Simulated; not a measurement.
# Optical response of a layer of WSeS (model structure)

Aim: how much light one layer of WSeS (model structure) absorbs, and at which energies. The structure is a model built here, which may or may not match a known phase.

Main program and level: unnamed code; DFT, PBE, plane-wave PAW, default files, scalar-relativistic, independent-particle optical response without local fields.

### Step 1. The starting structure

The cell holds 3 atoms: 1 W, 1 Se and 1 S. Its edges and angles: a = 3.299 Å, b = 3.299 Å, c = 30.264 Å, α = 90.0°, β = 90.0°, γ = 120.0°. The S of the upper face replaced by Se in a single layer of WS2. Vacuum lies along c. The height across the vacuum is the one that the program set for its solve, not the one typed.

### Step 2. Relaxation

Spectra hang on bond lengths, so the cell is first brought to its minimum.

This step: DFT, PBE, plane-wave PAW, default files, scalar-relativistic, relaxation.

input.yaml

```yaml
crystal:
  lattice:
    - [3.2990472, 0.0, 0.0]
    - [-1.6495236, 2.85705868, 0.0]
    - [0.0, 0.0, 19.11892362]
  atoms:
    - { symbol: W, position: [0.66666667, 0.33333333, 0.5] }
    - { symbol: Se, position: [0.0, 0.0, 0.58452647] }
    - { symbol: S, position: [0.0, 0.0, 0.41547353] }
  periodic: [true, true, false]
kpoints:
  mp_grid: { grid: [9, 9, 1] }
scf:
  occupations: { method: fermi_dirac, width: 0.05 }
hamiltonian:
  xc: pbe
  pseudopotentials: { kind: paw }
output:
  forces: true
  stress: true
relax:
  f_tol: 0.02
  max_steps: 50
  cell: {}
```

Run with:

```
> dft run input.yaml --threads 4 --pin off --max-ram 8192MiB --backend cpu --events-out ev --progress --plain --runs-dir out
```

Numbers of over 12 decimals in the logs are rounded to 6 here.

What it wrote:

```text
Warning: crystal.periodic: the lattice vector that does not repeat stood 0.000° off the slab's normal, 19.119 Å along it as the deck builds it. The run solves the slab on a vector along the normal, 30.264 Å long, with every atom where it was (on the deck's vector they left 15.89 Å outside them, and the widest stretch free of ions among them is 1.62 Å). A fractional position that the run reports is one of the run's ce [...]
crystal.periodic: the lattice vector that does not repeat stood 0.000° off the slab's normal, 19.119 Å along it as the deck builds it. The run solves the slab on a vector along the normal, 30.264 Å long, with every atom where it was (on the deck's vector they left 15.89 Å outside them, and the widest stretch free of ions among them is 1.62 Å). A fractional position that the run reports is one of the run's cell, which [...]
Engine: dft, x86_64-unknown-linux-gnu
Pseudopotentials: kind: paw
Pseudopotential: W, paw, valence charge 14, recommended cutoff 420 eV (normal), W.paw
Pseudopotential: Se, paw, valence charge 16, recommended cutoff 420 eV (normal), Se.paw
Pseudopotential: S, paw, valence charge 6, recommended cutoff 420 eV (normal), S.paw
Functional definition: PBE
  parameter kappa = 0.804
  parameter beta = 0.066725
  exchange = pbe_x(kappa = kappa, mu = beta*pi^2/3)
  correlation = pbe_c(beta = beta)
Crystal: 3 atoms, lattice volume = 285.258 Å³
Basis set: ecut = 420 eV, 5693 PW (Γ), exchange–correlation on 48×48×432 points (8 copies of the dense FFT grid, shifted against one another)
Bands: 22, of which v1, the nominal top of the filled ones, is band 18 counted from 1 (17 counted from 0)
Symmetry: 6 space group operations
Space group: P3m1 (ITA 156), of the structure as read, at distance tolerance 6.6e-5 Å
k-points: 12 of 81 (time reversal used)
Non-local potential: W, projectors of the file, l = 0: 3, l = 1: 2, l = 2: 2, l = 3: 1
Non-local potential: Se, projectors of the file, l = 0: 2, l = 1: 2, l = 2: 3, l = 3: 1
Non-local potential: S, projectors of the file, l = 0: 2, l = 1: 2, l = 2: 2
PAW form: soft (Blöchl's): semilocal exchange-correlation on the pseudo side does not see the compensation charge
PAW one-centre angular grid: W, 590 points (default); XC on 64 Gauss nodes
PAW one-centre angular grid: Se, 590 points (default); XC on 64 Gauss nodes
PAW one-centre angular grid: S, 110 points (default); XC on 64 Gauss nodes
Initial density: superposition of atomic densities (neutral atoms: chi_scale 0, normalization atom), corrected by the library's trained network
Initial wavefunctions: pseudopotential atomic-orbital guess
Functional: x = pbe(κ = 0.804, μ = 0.219515), c = pbe(β = 0.066725)
SCF iter   1: F=—  HF=-16757.892159 eV  |F-HF|=—  |Δ(HF+E_count)|=         —  Δρ=2.69e-3  dr2=1.25e-1  ethr=1.77e-3  ⟨swp⟩=13.8  Hψ=2064  notcnv=0
preconditioner: auto → Resta (q_TF=auto, 1.932 Å⁻¹)  ε∞=2.3  [insulator: Δε(μ)=1.533 eV  Ē_g=8.263 eV  σ=0.050 eV  W_gap=1.00  n_scr=18 (ndim 8)  ℏωp=9.3 eV  f_vac=0.768  D(μ)=0.00/eV (n_scr^D=0)  ε∞_Penn≈2.3  vacuum switching on, ρ_ref=5.0e-3 e/Å³]
SCF iter   2: F=—  HF=-16757.914573 eV  |F-HF|=—  |Δ(HF+E_count)|=   2.24e-2  Δρ=3.25e-3  dr2=2.88e-1  ethr=3.48e-4  ⟨swp⟩=4.3  Hψ=614  notcnv=0  recentre
SCF iter   3: F=—  HF=-16757.886489 eV  |F-HF|=—  |Δ(HF+E_count)|=   2.81e-2  Δρ=1.32e-3  dr2=4.12e-3  ethr=3.48e-4  ⟨swp⟩=3.3  Hψ=427  notcnv=0
SCF iter   4: F=—  HF=-16757.890452 eV  |F-HF|=—  |Δ(HF+E_count)|=   3.96e-3  Δρ=5.52e-4  dr2=2.26e-3  ethr=1.15e-5  ⟨swp⟩=3.2  Hψ=585  notcnv=0
SCF iter   5: F=—  HF=-16757.890170 eV  |F-HF|=—  |Δ(HF+E_count)|=   2.81e-4  Δρ=1.78e-4  dr2=3.17e-4  ethr=6.29e-6  ⟨swp⟩=2.7  Hψ=372  notcnv=0
SCF iter   6: F=—  HF=-16757.890140 eV  |F-HF|=—  |Δ(HF+E_count)|=   2.98e-5  Δρ=8.21e-5  dr2=1.75e-5  ethr=8.80e-7  ⟨swp⟩=3.3  Hψ=498  notcnv=0
SCF iter   7: F=—  HF=-16757.890094 eV  |F-HF|=—  |Δ(HF+E_count)|=   4.63e-5  Δρ=1.35e-5  dr2=2.63e-6  ethr=4.86e-8  ⟨swp⟩=3.8  Hψ=641  notcnv=0
SCF iter   8: F=-16757.890094 eV  HF=-16757.890094 eV  |F-HF|=3.96e-8  |Δ(HF+E_count)|=   2.11e-8  Δρ=3.91e-6  dr2=6.49e-8  ethr=2.78e-10  ⟨swp⟩=7.2  Hψ=1637  notcnv=0
SCF 1 converged in 8 iterations: F = -16757.890094 eV  dr2 = 6.49e-8
  greatest PAW one-centre occupation: 1.000 electrons in one spin orbital (limit 2), on the Se atom at site 1 (counted from 0), in its partial waves of l = 2
relax step   1: F+E_penalty+E_count = -16757.89009414 eV  Δ(F+E_penalty+E_count) = +0.000e0 eV  max|allowed force component| = 2.492e0 eV/Å  Δτ_max = 0.0000 Å  P = -1.979 N/m  Ω = 285.258 Å³  fix = [c, alpha, beta]  reactions: c +0.000 N/m  (8 SCF iters, dr2 threshold 1.00e-7 eV, accepted)
Crystal: 3 atoms, lattice volume = 274.921 Å³
Basis set: ecut = 420 eV, 5465 PW (Γ), exchange–correlation on 48×48×432 points (8 copies of the dense FFT grid, shifted against one another)
Initial density: handed on by an earlier stage of this run
Initial wavefunctions: those handed on with the density
iter 1 solved again at ethr=1.92e-4 eV; its pass at ethr=3.10e-3 eV (dr2=6.92e-2 eV) is discarded
SCF iter   1: F=—  HF=-16757.975279 eV  |F-HF|=—  |Δ(HF+E_count)|=         —  Δρ=3.41e-3  dr2=7.21e-2  ethr=1.92e-4  ⟨swp⟩=2.6  Hψ=2340  notcnv=0
preconditioner: auto → Resta (q_TF=auto, 1.944 Å⁻¹)  ε∞=2.3  [insulator: Δε(μ)=1.704 eV  Ē_g=8.415 eV  σ=0.050 eV  W_gap=1.00  n_scr=18 (ndim 8)  ℏωp=9.5 eV  f_vac=0.765  D(μ)=0.00/eV (n_scr^D=0)  ε∞_Penn≈2.3  vacuum switching on, ρ_ref=5.1e-3 e/Å³]
SCF iter   2: F=—  HF=-16757.980868 eV  |F-HF|=—  |Δ(HF+E_count)|=   5.59e-3  Δρ=2.78e-3  dr2=1.73e-1  ethr=1.92e-4  ⟨swp⟩=3.8  Hψ=475  notcnv=0  recentre
SCF iter   3: F=—  HF=-16757.968024 eV  |F-HF|=—  |Δ(HF+E_count)|=   1.28e-2  Δρ=2.00e-3  dr2=1.79e-2  ethr=1.92e-4  ⟨swp⟩=3.3  Hψ=460  notcnv=0
SCF iter   4: F=—  HF=-16757.966192 eV  |F-HF|=—  |Δ(HF+E_count)|=   1.83e-3  Δρ=4.47e-4  dr2=6.19e-4  ethr=4.98e-5  ⟨swp⟩=2.7  Hψ=439  notcnv=0
SCF iter   5: F=—  HF=-16757.966283 eV  |F-HF|=—  |Δ(HF+E_count)|=   9.15e-5  Δρ=2.09e-4  dr2=1.81e-4  ethr=1.72e-6  ⟨swp⟩=3.2  Hψ=529  notcnv=0
SCF iter   6: F=—  HF=-16757.966281 eV  |F-HF|=—  |Δ(HF+E_count)|=   2.09e-6  Δρ=6.77e-5  dr2=3.02e-5  ethr=5.03e-7  ⟨swp⟩=3.0  Hψ=451  notcnv=0
SCF iter   7: F=—  HF=-16757.966280 eV  |F-HF|=—  |Δ(HF+E_count)|=   7.90e-7  Δρ=2.42e-5  dr2=1.31e-6  ethr=8.38e-8  ⟨swp⟩=3.0  Hψ=438  notcnv=0
SCF iter   8: F=-16757.966281 eV  HF=-16757.966281 eV  |F-HF|=6.11e-8  |Δ(HF+E_count)|=   5.02e-7  Δρ=6.94e-6  dr2=1.37e-7  ethr=8.33e-10  ⟨swp⟩=8.4  Hψ=1410  notcnv=0
SCF 2 converged in 8 iterations: F = -16757.966281 eV  dr2 = 1.37e-7
relax step   2: F+E_penalty+E_count = -16757.96628093 eV  Δ(F+E_penalty+E_count) = -7.619e-2 eV  max|allowed force component| = 1.643e0 eV/Å  Δτ_max = 0.0976 Å  P = +0.450 N/m  Ω = 274.921 Å³  energy of the carried Pulay correction = +3.504e-4 eV  fix = [c, alpha, beta]  reactions: c +0.000 N/m  (8 SCF iters, dr2 threshold 3.00e-7 eV, accepted)
Crystal: 3 atoms, lattice volume = 278.016 Å³
Basis set: ecut = 420 eV, 5537 PW (Γ), exchange–correlation on 48×48×432 points (8 copies of the dense FFT grid, shifted against one another)
iter 1 solved again at ethr=2.73e-5 eV; its pass at ethr=3.10e-3 eV (dr2=9.83e-3 eV) is discarded
SCF iter   1: F=—  HF=-16758.019125 eV  |F-HF|=—  |Δ(HF+E_count)|=         —  Δρ=1.39e-3  dr2=8.83e-3  ethr=2.73e-5  ⟨swp⟩=3.3  Hψ=2203  notcnv=0
preconditioner: auto → Resta (q_TF=auto, 1.941 Å⁻¹)  ε∞=2.3  [insulator: Δε(μ)=1.683 eV  Ē_g=8.398 eV  σ=0.050 eV  W_gap=1.00  n_scr=18 (ndim 8)  ℏωp=9.4 eV  f_vac=0.768  D(μ)=0.00/eV (n_scr^D=0)  ε∞_Penn≈2.3  vacuum switching on, ρ_ref=5.1e-3 e/Å³]
SCF iter   2: F=—  HF=-16758.019374 eV  |F-HF|=—  |Δ(HF+E_count)|=   2.50e-4  Δρ=8.89e-4  dr2=1.70e-2  ethr=2.45e-5  ⟨swp⟩=2.8  Hψ=422  notcnv=0
SCF iter   3: F=—  HF=-16758.018015 eV  |F-HF|=—  |Δ(HF+E_count)|=   1.36e-3  Δρ=5.74e-4  dr2=1.37e-3  ethr=2.45e-5  ⟨swp⟩=2.6  Hψ=394  notcnv=0
SCF iter   4: F=—  HF=-16758.017929 eV  |F-HF|=—  |Δ(HF+E_count)|=   8.60e-5  Δρ=1.73e-4  dr2=9.02e-5  ethr=3.79e-6  ⟨swp⟩=3.2  Hψ=439  notcnv=0
SCF iter   5: F=—  HF=-16758.017927 eV  |F-HF|=—  |Δ(HF+E_count)|=   2.15e-6  Δρ=4.29e-5  dr2=1.21e-5  ethr=2.50e-7  ⟨swp⟩=3.5  Hψ=538  notcnv=0
SCF iter   6: F=—  HF=-16758.017927 eV  |F-HF|=—  |Δ(HF+E_count)|=   7.87e-9  Δρ=2.48e-5  dr2=3.66e-6  ethr=3.37e-8  ⟨swp⟩=2.9  Hψ=466  notcnv=0
SCF iter   7: F=-16758.017926 eV  HF=-16758.017926 eV  |F-HF|=1.15e-7  |Δ(HF+E_count)|=   3.17e-7  Δρ=7.72e-6  dr2=1.45e-7  ethr=8.33e-10  ⟨swp⟩=6.7  Hψ=1486  notcnv=0
SCF 3 converged in 7 iterations: F = -16758.017926 eV  dr2 = 1.45e-7
relax step   3: F+E_penalty+E_count = -16758.01792649 eV  Δ(F+E_penalty+E_count) = -5.165e-2 eV  max|allowed force component| = 8.860e-2 eV/Å  Δτ_max = 0.0385 Å  P = -0.376 N/m  Ω = 278.016 Å³  energy of the carried Pulay correction = +2.441e-4 eV  fix = [c, alpha, beta]  reactions: c -0.000 N/m  (7 SCF iters, dr2 threshold 3.00e-7 eV, accepted)
[...]
relax step   4: F+E_penalty+E_count = -16758.01844406 eV  Δ(F+E_penalty+E_count) = -5.176e-4 eV  max|allowed force component| = 2.716e-2 eV/Å  Δτ_max = 0.0047 Å  P = +0.021 N/m  Ω = 277.382 Å³  energy of the carried Pulay correction = +2.658e-4 eV  fix = [c, alpha, beta]  reactions: c +0.000 N/m  (5 SCF iters, dr2 threshold 3.00e-7 eV, accepted)
[...]
relax step   5: F+E_penalty+E_count = -16758.01848055 eV  Δ(F+E_penalty+E_count) = -3.649e-5 eV  max|allowed force component| = 8.100e-3 eV/Å  Δτ_max = 0.0023 Å  P = +0.031 N/m  Ω = 277.136 Å³  energy of the carried Pulay correction = +2.742e-4 eV  fix = [c, alpha, beta]  reactions: c +0.000 N/m  (6 SCF iters, dr2 threshold 4.61e-8 eV, accepted)
Initial wavefunctions: pseudopotential atomic-orbital guess (no wavefunctions were taken with the density)
iter 1 solved again at ethr=1.13e-7 eV; its pass at ethr=3.10e-3 eV (dr2=4.06e-5 eV) is discarded
SCF iter   1: F=—  HF=-16758.018206 eV  |F-HF|=—  |Δ(HF+E_count)|=         —  Δρ=2.08e-5  dr2=1.80e-7  ethr=1.13e-7  ⟨swp⟩=6.7  Hψ=3385  notcnv=0
preconditioner: auto → Resta (q_TF=auto, 1.942 Å⁻¹)  ε∞=2.3  [insulator: Δε(μ)=1.700 eV  Ē_g=8.431 eV  σ=0.050 eV  W_gap=1.00  n_scr=18 (ndim 8)  ℏωp=9.5 eV  f_vac=0.767  D(μ)=0.00/eV (n_scr^D=0)  ε∞_Penn≈2.3  vacuum switching on, ρ_ref=5.2e-3 e/Å³]
SCF iter   2: F=—  HF=-16758.018206 eV  |F-HF|=—  |Δ(HF+E_count)|=   7.24e-7  Δρ=1.07e-5  dr2=4.93e-8  ethr=4.99e-10  ⟨swp⟩=4.2  Hψ=733  notcnv=0
SCF iter   3: F=—  HF=-16758.018206 eV  |F-HF|=—  |Δ(HF+E_count)|=   3.91e-8  Δρ=2.65e-6  dr2=9.14e-8  ethr=1.37e-10  ⟨swp⟩=2.8  Hψ=524  notcnv=0
SCF iter   4: F=—  HF=-16758.018206 eV  |F-HF|=—  |Δ(HF+E_count)|=   7.65e-9  Δρ=1.20e-6  dr2=8.96e-9  ethr=1.37e-10  ⟨swp⟩=3.0  Hψ=403  notcnv=0
SCF iter   5: F=—  HF=-16758.018206 eV  |F-HF|=—  |Δ(HF+E_count)|=  9.09e-11  Δρ=5.38e-7  dr2=1.11e-9  ethr=2.49e-11  ⟨swp⟩=3.1  Hψ=415  notcnv=0
SCF iter   6: F=—  HF=-16758.018206 eV  |F-HF|=—  |Δ(HF+E_count)|=  2.26e-10  Δρ=2.22e-7  dr2=5.01e-11  ethr=3.09e-12  ⟨swp⟩=3.2  Hψ=405  notcnv=0
SCF iter   7: F=-16758.018206 eV  HF=-16758.018206 eV  |F-HF|=1.09e-11  |Δ(HF+E_count)|=  2.62e-10  Δρ=3.52e-8  dr2=2.04e-12  ethr=1.00e-12  ⟨swp⟩=11.3  Hψ=1845  notcnv=0
SCF 6 converged in 7 iterations: F = -16758.018206 eV  dr2 = 2.04e-12
relax step   6: F+E_penalty+E_count = -16758.01820626 eV  Δ(F+E_penalty+E_count) = +2.743e-4 eV  max|allowed force component| = 7.987e-3 eV/Å  Δτ_max = 0.0000 Å  P = +0.031 N/m  Ω = 277.136 Å³  fix = [c, alpha, beta]  reactions: c +0.000 N/m  stress off target by 3.12e-2 N/m on what of the cell is left free  SCF on the basis re-selected at this cell (its energy is not comparable with the rows above)  (7 SCF iters)
basis re-selected at this cell: Δ(F+E_penalty+E_count) = +2.743e-4 eV, ΔP = +0.000 N/m vs the last step (what re-selecting the basis moved, of the pressure what is left beyond the Pulay correction that the steps carried, after the strain that the cell walked since its last selection, with what the two solves' SCF thresholds leave and, on support functions, any second-order correction that the steps lacked; it is no m [...]
SCF converged after 7 iterations
Free energy (F): -16758.018206 eV
Harris-Foulkes:  -16758.018206 eV  (|F-HF|=1.09e-11)
Internal energy: -16758.018206 eV  (E = F + TS)
E sigma→0 (E₀):  -16758.018206 eV
Fermi energy:    -4.570284 eV
--- Per-component energies (eV) ---
  E_band       = -1142.270895
  E_kinetic    = 676.323513
  E_local      = -81023.021365  (includes V_loc(G=0)·N_el)
  E_nonlocal   = -566.418093
  E_hartree    = 40053.604128
  E_xc         = -468.650850
  E_vxc        = -424.954165  (∫ρ·V_xc dr)
  E_paw        = -11074.239761  (= ΣΔE_a)
  E_vpaw       = 88.591732  (= ΣTr[D̂ρ^β])
  E_aug_tail   = -0.000670  (compensation charges beyond the density's cutoff)
  E_ewald      = 35644.384891
  E_smearing   = -0.000000  (= −TS)
  E_closure    = -0.000000  (closes the sum)
  Σ components = -16758.018206   (vs F -16758.018206, Δ=0.00e0)
--- Forces (eV/Å), atoms counted from 1 ---
  atom   1  W      0.00000000     0.00000000    -0.00618184
  atom   2  Se     0.00000000     0.00000000    -0.00180546
  atom   3  S     -0.00000000     0.00000000     0.00798681
  max |Σ_I F_I| component: 4.86e-7 eV/Å
--- 2D stress c σ (N/m, compression-positive) ---
        0.031202      -0.000000       0.000000
       -0.000000       0.031202      -0.000000
        0.000000      -0.000000       0.000000
  P = ½ c Tr σ = 0.0312 N/m
--- Relaxed structure (5 steps of the walk, 5 accepted, 1 SCFs on fresh bases) ---
  F+E_penalty+E_count = -16758.01820626 eV   max|allowed force component| = 7.987e-3 eV/Å   (the final SCF, on the basis selected at the relaxed cell)
  cell:  # Å, volume = 277.1361 Å³
    - [3.251745, 0, 0]
    - [-1.625873, 2.816094, 0]
    - [0, 0, 30.264220]
  atoms:
    - { symbol: W, position: [0.666667, 0.333333, 0.313933] }
    - { symbol: Se, position: [4.934324549294137e-17, -4.7287277120297695e-17, 0.370540] }
    - { symbol: S, position: [4.934324549294137e-17, -4.7287277120297695e-17, 0.263127] }
```

The job ended after 12 s (4 threads of Intel Xeon Platinum 8375C at 2.90GHz (Ice Lake), shared host; peak memory 0.65 GiB).

With the open boundary the program solves in a cell lengthened to 30.3 Å along the normal; volumes below are of that cell.

Step by step:

```tsv
step	energy less that of the first step (eV)	largest force component (eV/Å)	volume (Å³)
1	0.0000	2.4922	285.26
2	-0.0762	1.6429	274.92
3	-0.1278	0.0886	278.02
4	-0.1284	0.0272	277.38
5	-0.1284	0.0081	277.14
6*	-0.1281	0.0080	277.14
```

Relaxation steps marked * repeat the geometry before them on a plane-wave basis chosen anew for their cell, so energy and pressure can jump there.

Forces are held to the 6 operations that the run works with; a distortion that breaks them can't arise in this run.

```tsv
cell as run	before	after	change
a (Å)	3.299	3.252	-1.4 %
b (Å)	3.299	3.252	-1.4 %
```

The atoms that moved most (Å, along periodic axes as changes of fractional coordinates times the final cell, across vacuum about the mean position):

```tsv
atom	dx	dy	dz	length
W1	0.000	0.000	-0.059	0.059
Se2	0.000	0.000	0.039	0.039
S3	0.000	0.000	0.020	0.020
```

Final coordinates:

```cif
data_structure
_symmetry_space_group_name_H-M 'P 1'
_symmetry_Int_Tables_number 1
_cell_length_a 3.2517
_cell_length_b 3.2517
_cell_length_c 30.2642
_cell_angle_alpha 90.000
_cell_angle_beta 90.000
_cell_angle_gamma 120.000
_cell_volume 277.14
loop_
_atom_site_label
_atom_site_type_symbol
_atom_site_fract_x
_atom_site_fract_y
_atom_site_fract_z
_atom_site_occupancy
W1 W 0.66667 0.33333 0.31393 1
Se2 Se 0.00000 0.00000 0.37054 1
S3 S 0.00000 0.00000 0.26313 1
```

The relaxation ends with a largest force component of 0.0080 eV/Å.

[end of part 1 of 2]

[Logs are printed without paths, hosts, clocks, repeated set-up lines and the standing remarks that a program may print on its own settings, such as how far it seeks lower states.]

[Hosts, paths, dates, database ids (printed as entryN), source tags and the programs' standing remarks are cut or masked in the printed files.]
